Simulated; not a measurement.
# Zn_i (6-fold void) (+1) in a 72-atom cell of ZnO (P6_3mc)

Aim: the structure, spin and electronic states of Zn_i (6-fold void) in ZnO (P6_3mc) with charge +1. The model is a cell of 72 host atoms with 1 Zn put in.

Program: an electronic-structure code. Level of theory: plane-wave PAW DFT, r2SCAN; relaxation and single points of a defect supercell at fixed charge in a uniform background. Results are calculated unless marked as measured.

### Step 1. The starting structure

The cell holds 73 atoms: 37 Zn and 36 O. Its edges and angles: a = 9.705 Å, b = 9.705 Å, c = 10.424 Å, α = 90.0°, β = 90.0°, γ = 120.0°. It derives from ZnO (space group P6_3mc). Nearest the centre at fractional (0.667, 0.667, 0.095): Zn73 at 0.00 Å, O68 at 2.11 Å, O60 at 2.11 Å, Zn66 at 2.11 Å, O36 at 2.11 Å, Zn58 at 2.11 Å, Zn34 at 2.11 Å, Zn65 at 2.47 Å. The cell carries charge +1.

Screening for the image-charge correction: ε∞ = (5.30, 5.30, 5.34), ε0 = (10.07, 10.07, 10.93), from a response run on this crystal (DFPT, PBEsol) at that run's own cell.

The cell's shortest repeat is 9.7 Å.

The total moment is held at 1 μB.

### Step 2. Relaxing the atoms, r2SCAN

Each atom starts 0.05 Å or so off its site in a random direction: a symmetric start keeps its symmetry, and would miss off-centre moves and Jahn–Teller distortions. Forces are taken at one point at (¼, ¼, ¼). The cell holds 1 electron fewer than the neutral one, with a uniform background that keeps it neutral on the whole. The electron count is odd, so at least one spin is unpaired; this run locks the moment at 1 μB.

qp1_M1.relax/input.yaml reads:

```yaml
crystal:
  lattice:
    - [9.70468648, 0.0, 0.0]
    - [-4.85234324, 8.40450503, 0.0]
    - [0.0, 0.0, 10.424417]
  atoms:
    - { symbol: Zn, position: [0.22222222, 0.11111111, 0.25020876] }
    - { symbol: Zn, position: [0.11111111, 0.22222222, 0.00020876] }
    - { symbol: O, position: [0.22222222, 0.11111111, 0.43994624] }
    - { symbol: O, position: [0.11111111, 0.22222222, 0.18994624] }
    - { symbol: Zn, position: [0.22222222, 0.11111111, 0.75020876] }
    - { symbol: Zn, position: [0.11111111, 0.22222222, 0.50020876] }
    - { symbol: O, position: [0.22222222, 0.11111111, 0.93994624] }
    - { symbol: O, position: [0.11111111, 0.22222222, 0.68994624] }
    - { symbol: Zn, position: [0.22222222, 0.44444444, 0.25020876] }
    - { symbol: Zn, position: [0.11111111, 0.55555556, 0.00020876] }
    - { symbol: O, position: [0.22222222, 0.44444444, 0.43994624] }
    - { symbol: O, position: [0.11111111, 0.55555556, 0.18994624] }
    - { symbol: Zn, position: [0.22222222, 0.44444444, 0.75020876] }
    - { symbol: Zn, position: [0.11111111, 0.55555556, 0.50020876] }
    - { symbol: O, position: [0.22222222, 0.44444444, 0.93994624] }
    - { symbol: O, position: [0.11111111, 0.55555556, 0.68994624] }
    - { symbol: Zn, position: [0.22222222, 0.77777778, 0.25020876] }
    - { symbol: Zn, position: [0.11111111, 0.88888889, 0.00020876] }
    - { symbol: O, position: [0.22222222, 0.77777778, 0.43994624] }
    - { symbol: O, position: [0.11111111, 0.88888889, 0.18994624] }
    - { symbol: Zn, position: [0.22222222, 0.77777778, 0.75020876] }
    - { symbol: Zn, position: [0.11111111, 0.88888889, 0.50020876] }
    - { symbol: O, position: [0.22222222, 0.77777778, 0.93994624] }
    - { symbol: O, position: [0.11111111, 0.88888889, 0.68994624] }
    - { symbol: Zn, position: [0.55555556, 0.11111111, 0.25020876] }
    - { symbol: Zn, position: [0.44444444, 0.22222222, 0.00020876] }
    - { symbol: O, position: [0.55555556, 0.11111111, 0.43994624] }
    - { symbol: O, position: [0.44444444, 0.22222222, 0.18994624] }
    - { symbol: Zn, position: [0.55555556, 0.11111111, 0.75020876] }
    - { symbol: Zn, position: [0.44444444, 0.22222222, 0.50020876] }
    - { symbol: O, position: [0.55555556, 0.11111111, 0.93994624] }
    - { symbol: O, position: [0.44444444, 0.22222222, 0.68994624] }
    - { symbol: Zn, position: [0.55555556, 0.44444444, 0.25020876] }
    - { symbol: Zn, position: [0.44444444, 0.55555556, 0.00020876] }
    - { symbol: O, position: [0.55555556, 0.44444444, 0.43994624] }
    - { symbol: O, position: [0.44444444, 0.55555556, 0.18994624] }
    - { symbol: Zn, position: [0.55555556, 0.44444444, 0.75020876] }
    - { symbol: Zn, position: [0.44444444, 0.55555556, 0.50020876] }
    - { symbol: O, position: [0.55555556, 0.44444444, 0.93994624] }
    - { symbol: O, position: [0.44444444, 0.55555556, 0.68994624] }
    - { symbol: Zn, position: [0.55555556, 0.77777778, 0.25020876] }
    - { symbol: Zn, position: [0.44444444, 0.88888889, 0.00020876] }
    - { symbol: O, position: [0.55555556, 0.77777778, 0.43994624] }
    - { symbol: O, position: [0.44444444, 0.88888889, 0.18994624] }
    - { symbol: Zn, position: [0.55555556, 0.77777778, 0.75020876] }
    - { symbol: Zn, position: [0.44444444, 0.88888889, 0.50020876] }
    - { symbol: O, position: [0.55555556, 0.77777778, 0.93994624] }
    - { symbol: O, position: [0.44444444, 0.88888889, 0.68994624] }
    - { symbol: Zn, position: [0.88888889, 0.11111111, 0.25020876] }
    - { symbol: Zn, position: [0.77777778, 0.22222222, 0.00020876] }
    - { symbol: O, position: [0.88888889, 0.11111111, 0.43994624] }
    - { symbol: O, position: [0.77777778, 0.22222222, 0.18994624] }
    - { symbol: Zn, position: [0.88888889, 0.11111111, 0.75020876] }
    - { symbol: Zn, position: [0.77777778, 0.22222222, 0.50020876] }
    - { symbol: O, position: [0.88888889, 0.11111111, 0.93994624] }
    - { symbol: O, position: [0.77777778, 0.22222222, 0.68994624] }
    - { symbol: Zn, position: [0.88888889, 0.44444444, 0.25020876] }
    - { symbol: Zn, position: [0.77777778, 0.55555556, 0.00020876] }
    - { symbol: O, position: [0.88888889, 0.44444444, 0.43994624] }
    - { symbol: O, position: [0.77777778, 0.55555556, 0.18994624] }
    - { symbol: Zn, position: [0.88888889, 0.44444444, 0.75020876] }
    - { symbol: Zn, position: [0.77777778, 0.55555556, 0.50020876] }
    - { symbol: O, position: [0.88888889, 0.44444444, 0.93994624] }
    - { symbol: O, position: [0.77777778, 0.55555556, 0.68994624] }
    - { symbol: Zn, position: [0.88888889, 0.77777778, 0.25020876] }
    - { symbol: Zn, position: [0.77777778, 0.88888889, 0.00020876] }
    - { symbol: O, position: [0.88888889, 0.77777778, 0.43994624] }
    - { symbol: O, position: [0.77777778, 0.88888889, 0.18994624] }
    - { symbol: Zn, position: [0.88888889, 0.77777778, 0.75020876] }
    - { symbol: Zn, position: [0.77777778, 0.88888889, 0.50020876] }
    - { symbol: O, position: [0.88888889, 0.77777778, 0.93994624] }
    - { symbol: O, position: [0.77777778, 0.88888889, 0.68994624] }
    - { symbol: Zn, position: [0.666667, 0.666667, 0.095078] }
  host:
    repeats: [3, 3, 2]
    atoms:
      - { symbol: Zn, position: [0.66666667, 0.33333333, 0.50041752] }
      - { symbol: Zn, position: [0.33333333, 0.66666667, 0.00041752] }
      - { symbol: O, position: [0.66666667, 0.33333333, 0.87989248] }
      - { symbol: O, position: [0.33333333, 0.66666667, 0.37989248] }
total_charge: 1
basis:
  ecutwfc: 500
  xc_grid: 2
hamiltonian:
  xc: r2scan
  pseudopotentials: { kind: paw, paw: { folder: soft_1 } }
kpoints:
  mp_grid: { grid: [1, 1, 1], shift: [0.25, 0.25, 0.25] }
magnetization:
  spin_polarized: true
  initial_magnetization: 1
  spin_locking: { lock_magnetization: hard }
scf:
  occupations: { method: fixed }
  max_iter: 60
output:
  forces: true
  charged_corrections:
    epsilon: [5.3, 5.3, 5.34]
    static_epsilon: [10.07, 10.07, 10.93]
    defect_position: [0.666667, 0.666667, 0.095078]
relax:
  f_tol: 0.02
  max_steps: 80
  random_displacement: { amplitude: 0.05, seed: 2137 }
checkpoint:
  write: "../qp1_M1.relax.run"
  compress: false
  write_wavefunctions: true
  write_every: 100000
```

Launch:

```
> dft run input.yaml --threads 4 --pin off --max-ram 15073MiB --backend cpu --events-out ev --progress --plain --runs-dir out
```

Numbers of over 12 decimals in the logs are rounded to 6 here.

The program printed:

```text
[... repeated set-up lines and file paths are left out, and long positions are rounded to six places ...]
Warning: This run holds its total moment fixed (magnetization.spin_locking.lock_magnetization: hard) and mixes its density by anderson or broyden (scf.mixing.algorithm, typed or taken by auto). [...]
Engine: dft, aarch64-unknown-linux-gnu
Pseudopotentials: kind: paw
Pseudopotential: Zn, paw, valence charge 12, recommended cutoff 500 eV (meta_gga), soft_1/Zn.paw
Pseudopotential: O, paw, valence charge 6, recommended cutoff 500 eV (meta_gga), soft_1/O.paw
Functional definition: r2SCAN
  parameter k0 = 0.174
  parameter k1 = 0.065
  parameter a1 = 4.9479
  exchange = r2scan_x(k0 = k0, k1 = k1, a1 = a1)
  correlation = r2scan_c
Crystal: 73 atoms, lattice volume = 850.248 Å³
Basis set: ecut = 500 eV, 21561 PW (Γ), exchange–correlation on 144×144×160 points (8 copies of the dense FFT grid, shifted against one another)
Bands: 403, of which v1, the nominal top of the filled ones, is band 330 counted from 1 (329 counted from 0)
Symmetry: 1 space group operations
k-points: 1
Non-local potential: Zn, projectors of the file, l = 0: 2, l = 1: 2, l = 2: 3, l = 3: 1
Non-local potential: O, projectors of the file, l = 0: 2, l = 1: 2, l = 2: 1
PAW form: soft (Blöchl's): semilocal exchange-correlation on the pseudo side does not see the compensation charge
PAW frozen core: Zn, regenerated for the run's functional (the file was generated under x = pbe(κ = 0.804, μ = 0.219515), c = pbe(β = 0.066725))
PAW frozen core: O, regenerated for the run's functional (the file was generated under x = pbe(κ = 0.804, μ = 0.219515), c = pbe(β = 0.066725))
PAW one-centre angular grid: Zn, 590 points (default); XC on 160 Gauss nodes
PAW one-centre angular grid: O, 302 points (default); XC on 160 Gauss nodes
Initial density: superposition of atomic densities (chi_scale 0.1, normalization cell, long waves kept (reshape's long-wave potential 0.39 eV rms))
Starting moments: Σ|m| = 1 μB on 73 of 73 sites
Initial wavefunctions: pseudopotential atomic-orbital guess
Functional: x = r2scan, c = r2scan; τ floored in thin density (d = 2e-4 eV/Å³)
SCF iter   1: F=—  HF=-143566.976542 eV  |F-HF|=—  |Δ(HF+E_count)|=         —  Δρ=6.63e-2 (↑6.41e-2 ↓6.63e-2)  dr2=7.76e1  dr2_τ=3.80e-1  dr2_m=8.49e-2  M=1.000 μB ∫|m|=1.047 μB  β_m=1.20  ethr=3.10e-3  ⟨swp⟩=5.0  Hψ=3013  notcnv=0  defer=139
preconditioner: auto → Resta (q_TF=auto, 2.615 Å⁻¹)  ε∞=5.7  [insulator: Δε(μ)=1.585 eV  Ē_g=15.019 eV  n_scr=242 (ndim 8)  ℏωp=32.7 eV  f_vac=0.000  ε∞_Penn≈5.7]
spin=Collinear: Resta preconditioning applied to the charge; magnetization (m = ρ↑ − ρ↓) channel mixes plain (no charge-response kernel on spin).
SCF iter   2: F=—  HF=-143549.392448 eV  |F-HF|=—  |Δ(HF+E_count)|=    1.76e1  Δρ=3.45e-2 (↑3.45e-2 ↓3.42e-2)  dr2=2.51e1  dr2_τ=9.00e-2  dr2_m=2.72e-3  M=1.000 μB ∫|m|=1.121 μB  β_m=1.20  ethr=3.10e-3  ⟨swp⟩=2.0  Hψ=1478  notcnv=0  defer=136  κ⁻¹=1.0e0(r=1)
SCF iter   3: F=—  HF=-143546.048286 eV  |F-HF|=—  |Δ(HF+E_count)|=    3.34e0  Δρ=8.90e-3 (↑8.78e-3 ↓8.90e-3)  dr2=2.90e0  dr2_τ=1.40e-2  dr2_m=4.10e-3  M=1.000 μB ∫|m|=1.114 μB  β_m=1.20  ethr=3.10e-3  ⟨swp⟩=2.0  Hψ=1434  notcnv=0  defer=141  κ⁻¹=1.5e-2(r=2)
SCF iter   4: F=—  HF=-143545.526337 eV  |F-HF|=—  |Δ(HF+E_count)|=   5.22e-1  Δρ=4.56e-3 (↑4.47e-3 ↓4.56e-3)  dr2=5.47e-1  dr2_τ=7.12e-3  dr2_m=4.92e-3  M=1.000 μB ∫|m|=1.094 μB  β_m=1.20  ethr=4.40e-4  ⟨swp⟩=2.0  Hψ=1261  notcnv=0  defer=142  κ⁻¹=9.2e-3(r=3)
SCF iter   5: F=—  HF=-143545.922112 eV  |F-HF|=—  |Δ(HF+E_count)|=   3.96e-1  Δρ=3.95e-3 (↑3.95e-3 ↓3.89e-3)  dr2=2.17e-1  dr2_τ=1.71e-3  dr2_m=1.53e-4  M=1.000 μB ∫|m|=1.089 μB  β_m=1.20  ethr=8.30e-5  ⟨swp⟩=2.5  Hψ=1366  notcnv=0  defer=143  κ⁻¹=7.8e-4(r=4)
SCF iter   6: F=—  HF=-143546.020997 eV  |F-HF|=—  |Δ(HF+E_count)|=   9.89e-2  Δρ=1.29e-3 (↑1.13e-3 ↓1.29e-3)  dr2=3.20e-2  dr2_τ=3.09e-4  dr2_m=8.41e-4  M=1.000 μB ∫|m|=1.090 μB  β_m=1.20  ethr=3.29e-5  ⟨swp⟩=2.5  Hψ=1295  notcnv=0  defer=143  κ⁻¹=4.1e-4(r=5)
SCF iter   7: F=—  HF=-143546.001943 eV  |F-HF|=—  |Δ(HF+E_count)|=   1.91e-2  Δρ=5.18e-4 (↑5.18e-4 ↓5.14e-4)  dr2=4.97e-3  dr2_τ=4.88e-5  dr2_m=1.05e-5  M=1.000 μB ∫|m|=1.090 μB  β_m=1.20  ethr=4.86e-6  ⟨swp⟩=2.0  Hψ=1367  notcnv=0  defer=143  κ⁻¹=4.3e-5(r=6)
SCF iter   8: F=—  HF=-143546.006477 eV  |F-HF|=—  |Δ(HF+E_count)|=   4.53e-3  Δρ=3.56e-4 (↑3.56e-4 ↓3.54e-4)  dr2=1.32e-3  dr2_τ=1.71e-5  dr2_m=4.34e-6  M=1.000 μB ∫|m|=1.091 μB  β_m=1.20  ethr=7.54e-7  ⟨swp⟩=2.0  Hψ=1260  notcnv=0  defer=143  κ⁻¹=1.2e-5(r=7)
SCF iter   9: F=—  HF=-143546.016801 eV  |F-HF|=—  |Δ(HF+E_count)|=   1.03e-2  Δρ=3.65e-4 (↑3.65e-4 ↓3.62e-4)  dr2=2.06e-3  dr2_τ=5.77e-6  dr2_m=1.45e-6  M=1.000 μB ∫|m|=1.091 μB  β_m=1.20  ethr=2.00e-7  ⟨swp⟩=2.0  Hψ=1332  notcnv=0  defer=143  κ⁻¹=1.6e-6(r=8)
SCF iter  10: F=—  HF=-143546.016194 eV  |F-HF|=—  |Δ(HF+E_count)|=   6.06e-4  Δρ=1.83e-4 (↑1.83e-4 ↓1.83e-4)  dr2=6.41e-4  dr2_τ=1.74e-6  dr2_m=5.00e-8  M=1.000 μB ∫|m|=1.091 μB  β_m=1.20  ethr=2.00e-7  ⟨swp⟩=1.5  Hψ=670  notcnv=0  defer=143  κ⁻¹=5.3e-7(r=8)
[...]
relax step   6: F+E_penalty+E_count = -143549.34889342 eV  Δ(F+E_penalty+E_count) = -5.949e-4 eV  max|allowed force component| = 1.001e-2 eV/Å  Δτ_max = 0.0091 Å  (8 SCF iters, accepted)
NSCF: frozen V_eff on 1 k-points
the band table was solved once a step of the walk had ended and its energy, with any forces and stress, was formed, with the checks that follow a solve (3073 applications of the Hamiltonian). They found nothing against the state; [...]
iter 1 solved again at ethr=6.51e-12 eV; its pass at ethr=3.10e-3 eV (dr2=4.29e-8 eV) is discarded
SCF iter   1: F=—  HF=-143549.348893 eV  |F-HF|=—  |Δ(HF+E_count)|=         —  Δρ=1.68e-6 (↑1.68e-6 ↓1.68e-6)  dr2=4.28e-8  dr2_τ=4.21e-10  dr2_m=2.09e-10  M=1.000 μB ∫|m|=1.053 μB  β_m=1.20  ethr=6.51e-12  ⟨swp⟩=2.0  Hψ=2862  notcnv=0
SCF iter   2: F=-143549.348893 eV  HF=-143549.348893 eV  |F-HF|=5.28e-8  |Δ(HF+E_count)|=   5.40e-8  Δρ=1.26e-6 (↑1.26e-6 ↓1.26e-6)  dr2=2.64e-8  dr2_τ=2.36e-10  dr2_m=1.30e-11  M=1.000 μB ∫|m|=1.053 μB  ethr=6.50e-12  ⟨swp⟩=3.0  Hψ=1773  notcnv=0
SCF 7 converged in 2 iterations: F = -143549.348893 eV  dr2 = 2.64e-8
NSCF: frozen V_eff on 1 k-points
the band table was solved once a step of the walk had ended and its energy, with any forces and stress, was formed, with the checks that follow a solve (2249 applications of the Hamiltonian). They found nothing against the state; [...]
SCF converged after 2 iterations
Stability not checked: this state was not tested for a lower state beside it, because the mixer in use, unlike msr1, does not test its closes by its own steps (another_mixer; see scf.mixing.algorithm and scf.lower_state_search)
Magnetization: 1.0000 μB (330.0000 up, 329.0000 down)
Absolute magnetization: 1.0726 μB (∫|ρ↑−ρ↓|, with the PAW one-centre terms)
Spin contamination: 0.0004 ħ² per cell (⟨S²⟩ above its minimum at these occupations)
Per-site moments (μB) at R_I (Å): [(0.00124594, 0.809781), (0.00100116, 0.805430), (0.00905837, 0.810306), [... 70 left out ...]
Free energy (F): -143549.348893 eV
Harris-Foulkes:  -143549.348893 eV  (|F-HF|=5.28e-8)
Internal energy: -143549.348893 eV  (E = F + TS)
E sigma→0 (E₀):  -143549.348893 eV
Fermi energy:    9.540584 (↑ 9.540584, ↓ 6.989834) eV
--- Per-component energies (eV) ---
  E_band       = 1013.477445
  E_kinetic    = 11486.352683
  E_local      = -81546.994631  (includes V_loc(G=0)·N_el)
  E_nonlocal   = 32631.064126
  E_hartree    = 30770.078947
  E_xc         = -5111.147052
  E_vxc        = -5531.312342  (∫ρ·V_xc dr)
  E_paw        = -76915.215409  (= ΣΔE_a)
  E_vpaw       = -17890.606095  (= ΣTr[D̂ρ^β])
  E_aug_tail   = 0.011815  (compensation charges beyond the density's cutoff)
  E_vtau       = 324.802392  (kinetic-family band-sum trace: ∫τ·v_τ [+ j·A + Jᵃ·Aᵃ] dr)
  E_ewald      = -54855.592666
  E_core_change = -7.906705  (= ΣΔE_core)
  E_smearing   = -0.000000  (= −TS)
  E_closure    = 0.000000  (closes the sum)
  E_deformation_potential = 14.405299  (in the stress; not in F)
  Σ components = -143549.348893   (vs F -143549.348893, Δ=0.00e0)
--- Forces (eV/Å), atoms counted from 1 ---
  atom   1  Zn    -0.00090921    -0.00031616     0.00248160
  atom   2  Zn    -0.00090702     0.00211060     0.00480592
  [... 30 atoms left out ...]
  atom  33  Zn     0.00174289     0.00082805     0.00132094
  atom  34  Zn     0.00138406     0.00054548     0.00690395
  [... 1 atom left out ...]
  atom  36  O     -0.00037131    -0.00121678    -0.01005058
  [... 4 atoms left out ...]
  atom  41  Zn     0.00086702     0.00047795     0.00141582
  [... 16 atoms left out ...]
  atom  58  Zn    -0.00456719     0.00283122     0.00657379
  [... 1 atom left out ...]
  atom  60  O     -0.00255926    -0.00256118    -0.00458327
  [... 4 atoms left out ...]
  atom  65  Zn     0.00147738     0.00113655     0.00086263
  atom  66  Zn     0.00092147    -0.00579677     0.00641529
  [... 1 atom left out ...]
  atom  68  O     -0.00203536     0.00061762    -0.00292162
  [... 4 atoms left out ...]
  atom  73  Zn     0.00204899     0.00370929    -0.00416499
  max |Σ_I F_I| component: 3.62e-3 eV/Å
--- Charged-cell corrections in eV (Makov–Payne, q = +1.000 e, ε = [10.070, 10.070, 10.930]) ---
  F (periodic)     = -143549.348893  (uncorrected; the corrections below are reported, never added to it)
  E_corr1          = +0.209311  (monopole, q²α_M/2ε̄L, of the cell on which ε is isotropic)
  F Makov-Payne    = -143549.139582  (F + E_corr1; no measured alignment; for a localised charge, not one spread in a band: unchecked)
  no potential alignment in this run, which stands beside a crystal: run the host's input off dft write-host-input, and read the two finished runs by dft place-levels (neither reads a slab, a wire or a sheet, whose cell leaves a vacuum)
--- Band table (eV) ---
  k-point 0 ↑: bands = ["-12.0908", "-11.9220", "-11.8180", "-11.7795", [... 395 left out ...] "17.8609", "17.9246", "18.0008", "18.0931"]
  k-point 0 ↓: bands = ["-12.0536", "-11.8947", "-11.7907", "-11.7518", [... 395 left out ...] "17.8987", "17.9588", "18.0328", "18.1211"]
--- Relaxed structure (6 steps of the walk, 6 accepted, 0 SCFs on fresh bases) ---
  F+E_penalty+E_count = -143549.34889342 eV   max|allowed force component| = 1.001e-2 eV/Å
  atoms:
    - { symbol: Zn, position: [0.223073, 0.111319, 0.251305] }
    - { symbol: Zn, position: [0.113194, 0.221591, 0.001197] }
    [... 30 atoms left out ...]
    - { symbol: Zn, position: [0.547984, 0.427916, 0.264789] }
    - { symbol: Zn, position: [0.422982, 0.544700, -0.019161] }
    [... 1 atom left out ...]
    - { symbol: O, position: [0.453489, 0.560390, 0.187569] }
    [... 4 atoms left out ...]
    - { symbol: Zn, position: [0.547784, 0.787055, 0.264885] }
    [... 16 atoms left out ...]
    - { symbol: Zn, position: [0.789135, 0.544000, -0.018963] }
    [... 1 atom left out ...]
    - { symbol: O, position: [0.774405, 0.560157, 0.187719] }
    [... 4 atoms left out ...]
    - { symbol: Zn, position: [0.906674, 0.786589, 0.265080] }
    - { symbol: Zn, position: [0.789510, 0.912437, -0.019379] }
    [... 1 atom left out ...]
    - { symbol: O, position: [0.774578, 0.881742, 0.187794] }
    [... 4 atoms left out ...]
    - { symbol: Zn, position: [0.667864, 0.667850, 0.103396] }
```

Elapsed: 7.2 min, on 4 threads of Arm Neoverse V2, shared host; peak memory 5.1 GiB.

The steps of the relaxation:

| step | energy less that of the first step (eV) | largest force component (eV/Å) |
| --- | --- | --- |
| 1 | 0.0000 | 3.4956 |
| 2 | -1.9677 | 2.0490 |
| 3 | -3.2962 | 0.2386 |
| 4 | -3.3124 | 0.3633 |
| 5 | -3.3328 | 0.0227 |
| 6 | -3.3333 | 0.0100 |

The atoms that moved most (Å, from the sites as typed, ahead of the random displacement, the mean shift of all atoms taken out):

| atom | dx | dy | dz | length |
| --- | --- | --- | --- | --- |
| Zn66 | -0.005 | 0.195 | -0.203 | 0.282 |
| Zn58 | 0.162 | -0.100 | -0.199 | 0.275 |
| Zn34 | -0.160 | -0.094 | -0.201 | 0.274 |
| Zn65 | 0.125 | 0.071 | 0.156 | 0.212 |
| Zn41 | -0.125 | 0.075 | 0.154 | 0.212 |
| Zn33 | 0.002 | -0.142 | 0.153 | 0.208 |
| O55 | 0.003 | 0.118 | -0.074 | 0.139 |
| O63 | 0.099 | -0.055 | -0.075 | 0.136 |

The largest force component ends at 0.0100 eV/Å, within the tolerance of 0.02 eV/Å. The energy fell by 3.33 eV, counted from the randomly displaced start.

Neighbours of Zn73 at the end:

| atom | distance (Å) |
| --- | --- |
| O68 | 2.001 |
| O60 | 2.004 |
| O36 | 2.004 |
| Zn66 | 2.422 |
| Zn34 | 2.422 |
| Zn58 | 2.423 |
| O71 | 2.455 |
| O47 | 2.465 |
| O39 | 2.480 |

(Part 1 of 2 ends here.)

[Logs are printed without paths, hosts, clocks, repeated set-up lines and the standing remarks that a program may print on its own settings, such as how far it seeks lower states.]

[Hosts, paths, dates, database ids (printed as entryN), source tags and the programs' standing remarks are cut or masked in the printed files.]

[A defect's name tells the site on which it was built; relaxed atoms can leave that site.]

[For some hosts the program warned that the k-mesh of the response run may be too coarse for force constants and the static dielectric constant; such warnings are not shown here.]
